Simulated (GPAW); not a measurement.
# How little is enough? Convergence of the optics of MgO (Periclase)

Aim: the cheapest settings that give the static response of MgO (Periclase) within 1 % of the best run.

Calculated with GPAW 26.7.0; DFT, PBE, plane-wave PAW (GPAW data sets), scalar-relativistic, RPA, optical limit.

This is a report of a sequence of runs, with most program output left out.

The database entry behind the starting cell differs from later determinations by our own check (about 0.1 % long), so it need not match the best structure at ambient conditions.

## Step 1: Starting point

The structure is cubic, space group Fm-3m (No. 225). Conventional cell: a = 4.217 Å, b = 4.217 Å, c = 4.217 Å, α = 90.00°, β = 90.00°, γ = 90.00°. Nearest to Mg lie 6 O at 2.11 Å. Nearest to O lie 6 Mg at 2.11 Å. Farther neighbours and most contacts between anions are not listed.

Structure file:

```cif
data_structure
_symmetry_space_group_name_H-M 'P 1'
_symmetry_Int_Tables_number 1
_cell_length_a 2.9819
_cell_length_b 2.9819
_cell_length_c 2.9819
_cell_angle_alpha 60.000
_cell_angle_beta 60.000
_cell_angle_gamma 60.000
_cell_volume 18.75
loop_
_atom_site_label
_atom_site_type_symbol
_atom_site_fract_x
_atom_site_fract_y
_atom_site_fract_z
_atom_site_occupancy
Mg1 Mg 0.00000 0.00000 0.00000 1
O2 O 0.50000 0.50000 0.50000 1
```

## Step 2: Ground state

First the ground state: is it a metal or has it a gap?

Contents of gs.py:

```python
from ase import Atoms
from ase.dft.bandgap import bandgap
from gpaw import GPAW, PW, FermiDirac

atoms = Atoms(['Mg', 'O'],
              cell=[[0.000000000000, 2.108500000000, 2.108500000000],
                    [2.108500000000, 0.000000000000, 2.108500000000],
                    [2.108500000000, 2.108500000000, 0.000000000000]],
              scaled_positions=[[0.000000000000, 0.000000000000, 0.000000000000],
                                [0.500000000000, 0.500000000000, 0.500000000000]],
              pbc=[True, True, True])
atoms.calc = GPAW(mode=PW(500), xc='PBE', kpts={'size': (9, 9, 9), 'gamma': True},
                  occupations=FermiDirac(0.05), maxiter=150, txt='gs.txt')
print('energy (eV)', atoms.get_potential_energy())
print('Fermi level (eV)', atoms.calc.get_fermi_level())
print('valence electrons', atoms.calc.get_number_of_electrons())
print('gap (eV)', bandgap(atoms.calc, output=None)[0])
print('direct gap (eV)', bandgap(atoms.calc, direct=True, output=None)[0])
atoms.calc.write('gs.gpw')
```

The run is started by

```console
OMP_NUM_THREADS=1 python gs.py
```

Run time: 3.7 s. Hardware: 1 thread of Arm Neoverse V2, shared host; peak memory 0.13 GiB.

There is a gap, 4.74 eV on this mesh (points off the mesh can give less), so no carriers' term is needed.

## Step 3: Bands for the response

At the fixed density, many empty bands are solved on the mesh of the response, since the spectrum sums over them.

Contents of nscf.py:

```python
from ase.dft.bandgap import bandgap
from gpaw import GPAW, FermiDirac

calc = GPAW('gs.gpw').fixed_density(kpts={'size': (14, 14, 14), 'gamma': True}, nbands=32, convergence={'bands': 26},
                                    occupations=FermiDirac(0.001), txt='nscf.txt')
print('gap (eV)', bandgap(calc, output=None)[0])
print('direct gap (eV)', bandgap(calc, direct=True, output=None)[0])
print('top band over the Fermi level (eV)', min(calc.get_eigenvalues(kpt=k)[25] for k in range(len(calc.get_ibz_k_points()))) - calc.get_fermi_level())
calc.write('full.gpw', mode='all')
```

The run is started by

```console
OMP_NUM_THREADS=1 python nscf.py
```

Wall time 19 s (1 thread); peak memory 0.16 GiB.

## Step 4: Dielectric function, RPA

Transitions between filled and empty bands, summed over the zone, give the optical response, so mesh, band count and broadening shape it.

The induced potential is part of this response.

Contents of df.py:

```python
from gpaw.response.df import DielectricFunction

df = DielectricFunction('full.gpw', frequencies={'type': 'nonlinear', 'domega0': 0.03, 'omega2': 8},
                        ecut=60,
                        eta=0.15,
                        nbands=26,
                        txt='df.txt')
for direction in ['x']:
    df.get_dielectric_function(xc='RPA', direction=direction, filename=f'df_{direction}.csv')
```

The run is started by

```console
OMP_NUM_THREADS=1 python df.py
```

It took 4.2 s on 1 thread; peak memory 0.2 GiB.

The Im ε, E ∥ x has structure finer than the step of the table below, so its rows give means over 0.5 eV, whole bins alone (the curve runs from 0 to 15.0 eV). Peaks (eV: height): 5.97: 1.33, 6.87: 1.59, 8.89: 3.54, 10.17: 3.16, 11.03: 4.63.

Values under the direct gap are tails of Lorentzian lines. The Im ε, E ∥ x by photon energy; means over each step:

```tsv
photon energy (eV)	Im ε, E ∥ x
0.5	0.00308
1.0	0.00631
1.5	0.00990
2.0	0.0141
2.5	0.0194
3.0	0.0265
3.5	0.0374
4.0	0.0583
4.5	0.142
5.0	0.513
5.5	0.751
6.0	1.02
6.5	1.11
7.0	1.33
7.5	1.54
8.0	1.94
8.5	2.81
9.0	3.20
9.5	2.90
10.0	2.81
10.5	2.79
11.0	4.30
11.5	3.38
12.0	2.70
12.5	2.36
13.0	2.13
13.5	1.71
14.0	1.87
14.5	1.89
```

## Step 5: K-mesh of the sum at mesh points

A plain sum over mesh points converges slowly, because sharp features of the joint density of states are sampled at few places.

Changes to df.py since step 4:

```diff
@@ -5,3 +5,3 @@
                         eta=0.15,
-                        nbands=26,
+                        nbands=21,
                         txt='df.txt')
```

Each run of this series follows a band step on its own mesh, and only the first axis is run.

```tsv
k-mesh of the sum at mesh points	electronic dielectric constant ε∞, mean over x, y and z (by symmetry where fewer were run)	against the last (%)	curve against the last (%)	time	memory (GiB)
6×6×6	3.06	+0.42	27.3	5.1 s	0.19
7×7×7	3.046	-0.03	26.2	5.7 s	0.19
10×10×10	3.04	-0.26	14.7	9.5 s	0.2
14×14×14	3.047	+0.00	0.0	23 s	0.2
```

The curve's departure is the area between Im ε of a run and of the last, over the area under the last, as far as both reach. Times are for 1 thread of Arm Neoverse V2, shared host, the bands' step included.

The Im ε has structure finer than the step of the table below, so its rows give means over 0.5 eV, whole bins alone (the curve runs from 0 to 15.0 eV). Peaks (eV: height): 6×6×6 6.33: 3.17, 8.15: 3.75, 9.02: 3.86, 9.75: 4.35, 10.45: 3.55, 11.03: 5.54, 13.08: 3.06; 10×10×10 6.82: 2.20, 9.02: 4.41, 9.89: 3.67, 11.18: 4.56; 14×14×14 5.97: 1.33, 6.87: 1.59, 8.89: 3.54, 10.17: 3.16, 11.03: 4.63.

The runs together. Im ε against photon energy; means over each step:

```tsv
photon energy (eV)	6×6×6	10×10×10	14×14×14
0.5	0.00325	0.00308	0.00308
1.0	0.00668	0.00632	0.00631
1.5	0.0105	0.00991	0.00990
2.0	0.0152	0.0141	0.0141
2.5	0.0212	0.0194	0.0194
3.0	0.0300	0.0266	0.0265
3.5	0.0456	0.0377	0.0374
4.0	0.0890	0.0603	0.0583
4.5	0.508	0.182	0.142
5.0	0.514	0.352	0.513
5.5	0.229	0.980	0.751
6.0	1.03	0.799	1.02
6.5	1.81	1.22	1.11
7.0	1.32	1.43	1.33
7.5	0.799	1.24	1.54
8.0	2.73	2.39	1.94
8.5	2.48	2.34	2.81
9.0	3.08	3.72	3.20
9.5	3.17	2.31	2.90
10.0	2.77	3.15	2.81
10.5	2.94	2.80	2.79
11.0	4.40	3.99	4.30
11.5	2.45	3.76	3.38
12.0	2.49	2.68	2.70
12.5	2.49	2.09	2.36
13.0	2.91	2.12	2.13
13.5	1.94	1.94	1.71
14.0	1.56	1.79	1.87
14.5	1.81	1.87	1.89
```

Even the cheapest run, 6×6×6, lies within 1 % of the last. The curve still moves by 15 % between the last two runs.

## Step 6: Number of bands

Each empty band adds transitions at higher energy and a little to the static response.

Changes to df.py since step 5:

```diff
@@ -5,3 +5,3 @@
                         eta=0.15,
-                        nbands=21,
+                        nbands=10,
                         txt='df.txt')
```

The other runs of the series differ from it in this setting alone.

```tsv
number of bands	electronic dielectric constant ε∞, mean over x, y and z (by symmetry where fewer were run)	against the last (%)	time	memory (GiB)
10 bands	2.547	-16.43	22 s	0.2
11 bands	2.808	-7.87	22 s	0.2
13 bands	2.964	-2.73	22 s	0.2
19 bands	3.034	-0.44	23 s	0.2
26 bands	3.047	+0.00	23 s	0.2
```

Times are for 1 thread of Arm Neoverse V2, shared host, the bands' step included.

The Im ε has structure finer than the step of the table below, so its rows give means over 0.25 eV, whole bins alone (the curve runs from 0 to 7.61 eV). Peaks (eV: height): 10 bands 5.969: 1.30, 6.875: 1.55; 13 bands 5.969: 1.32, 6.875: 1.58; 26 bands 5.969: 1.33, 6.875: 1.59.

The runs together. Table of Im ε by photon energy; means over each step:

```tsv
photon energy (eV)	10 bands	13 bands	26 bands
0.25	0.00143	0.00153	0.00153
0.50	0.00289	0.00307	0.00307
0.75	0.00438	0.00466	0.00466
1.00	0.00593	0.00631	0.00631
1.25	0.00756	0.00804	0.00803
1.50	0.00931	0.00988	0.00988
1.75	0.0112	0.0119	0.0119
2.00	0.0133	0.0141	0.0141
2.25	0.0156	0.0165	0.0165
2.50	0.0183	0.0193	0.0193
2.75	0.0214	0.0225	0.0225
3.00	0.0251	0.0263	0.0264
3.25	0.0296	0.0310	0.0311
3.50	0.0355	0.0370	0.0371
3.75	0.0434	0.0452	0.0453
4.00	0.0551	0.0572	0.0573
4.25	0.0754	0.0779	0.0782
4.50	0.126	0.129	0.130
4.75	0.250	0.256	0.258
5.00	0.509	0.520	0.524
5.25	0.674	0.688	0.694
5.50	0.709	0.725	0.731
5.75	0.897	0.915	0.922
6.00	1.14	1.16	1.17
6.25	0.748	0.763	0.768
6.50	1.10	1.12	1.13
6.75	1.43	1.45	1.46
7.00	1.34	1.36	1.37
7.25	1.17	1.18	1.19
```

From 19 bands on, the result stays within 1 % of the last run, at 97 % of its time.

## Step 7: Local-field cutoff

This series holds local fields. The dielectric matrix grows with this cutoff, and its cost grows faster.

Contents of df.py:

```python
from gpaw.response.df import DielectricFunction

df = DielectricFunction('full.gpw', frequencies={'type': 'nonlinear', 'domega0': 0.03, 'omega2': 8},
                        ecut=10,
                        eta=0.15,
                        nbands=26,
                        txt='df.txt')
for direction in ['x']:
    df.get_dielectric_function(xc='RPA', direction=direction, filename=f'df_{direction}.csv')
```

The other runs of the series differ from it in this setting alone.

```tsv
local-field cutoff	electronic dielectric constant ε∞, mean over x, y and z (by symmetry where fewer were run)	against the last (%)	main peak (eV)	curve against the last (%)	time	memory (GiB)
10 eV	3.194	+6.66	11.02	14.6	23 s	0.2
20 eV	3.194	+6.66	11.02	14.6	23 s	0.2
40 eV	3.047	+1.75	11.04	7.7	23 s	0.2
60 eV	3.047	+1.75	11.04	7.7	23 s	0.2
100 eV	3.004	+0.29	11.07	1.2	24 s	0.26
150 eV	2.995	+0.00	11.08	0.0	24 s	0.31
```

Times are for 1 thread of Arm Neoverse V2, shared host, the bands' step included.

The Im ε has structure finer than the step of the table below, so its rows give means over 0.5 eV, whole bins alone (the curve runs from 0 to 15.0 eV). Peaks (eV: height): 10 eV 8.89: 3.57, 11.03: 5.58; 60 eV 5.97: 1.33, 6.87: 1.59, 8.89: 3.54, 10.17: 3.16, 11.03: 4.63; 150 eV 8.96: 3.28, 10.17: 3.27, 11.10: 5.03.

The runs together. The Im ε by photon energy; means over each step:

```tsv
photon energy (eV)	10 eV	60 eV	150 eV
0.5	0.00319	0.00308	0.00285
1.0	0.00654	0.00631	0.00584
1.5	0.0102	0.00990	0.00915
2.0	0.0145	0.0141	0.0130
2.5	0.0199	0.0194	0.0178
3.0	0.0270	0.0265	0.0242
3.5	0.0378	0.0374	0.0338
4.0	0.0584	0.0583	0.0523
4.5	0.139	0.142	0.125
5.0	0.495	0.513	0.446
5.5	0.720	0.751	0.646
6.0	0.976	1.02	0.882
6.5	1.06	1.11	0.925
7.0	1.27	1.33	1.14
7.5	1.49	1.54	1.29
8.0	1.89	1.94	1.62
8.5	2.80	2.81	2.43
9.0	3.24	3.20	2.98
9.5	2.98	2.90	2.85
10.0	3.00	2.81	2.86
10.5	3.22	2.79	2.93
11.0	5.19	4.30	4.60
11.5	4.01	3.38	3.77
12.0	3.33	2.70	2.97
12.5	2.92	2.36	2.51
13.0	2.64	2.13	2.16
13.5	2.15	1.71	1.70
14.0	2.48	1.87	1.85
14.5	2.53	1.89	1.88
```

From 100 eV on, the result stays within 1 % of the last run, at 98 % of its time. The whole curve is within 5 % from 100 eV on. The first 2 runs hold no local fields at all, since the cutoff lies under the shortest reciprocal vector.

## Step 8: What came out

| Item | Value |
| --- | --- |
| k-mesh of the sum at mesh points | 6×6×6 (3.060, 5.1 s) |
| number of bands | 19 bands (3.034, 23 s) |
| local-field cutoff | 100 eV (3.004, 24 s) |

**Reading.** Settings that hold the static response within 1 %: number of bands: 19 bands; local-field cutoff: 100 eV; k-mesh of the sum at mesh points: 6×6×6. The static response is most sensitive to the number of bands, where the cheapest run is off by 16.4 %. For the whole curve within 5 %: local-field cutoff: 100 eV. Converging each setting alone doesn't prove that they hold together. Convergence concerns the numerics only. Excitons and phonon-assisted transitions are missing; PBE gaps are as a rule too small, which pulls the onset down and ε∞ up. The sum runs over mesh points, so small or evenly spaced maxima can still be ripples of the mesh. In this version of GPAW the matrix elements of the optical limit are incomplete, which can lower ε − 1 by up to a tenth where first-row anions or d states rule, and shift it by more in d metals.

[Machine, clock and banner lines and Python warnings are left out of the logs.]

[Logs are printed without paths, hosts, clocks, repeated set-up lines and the standing remarks that a program may print on its own settings, such as how far it seeks lower states.]

[Hosts, paths, dates, database ids (printed as entryN), source tags and the programs' standing remarks are cut or masked in the printed files.]
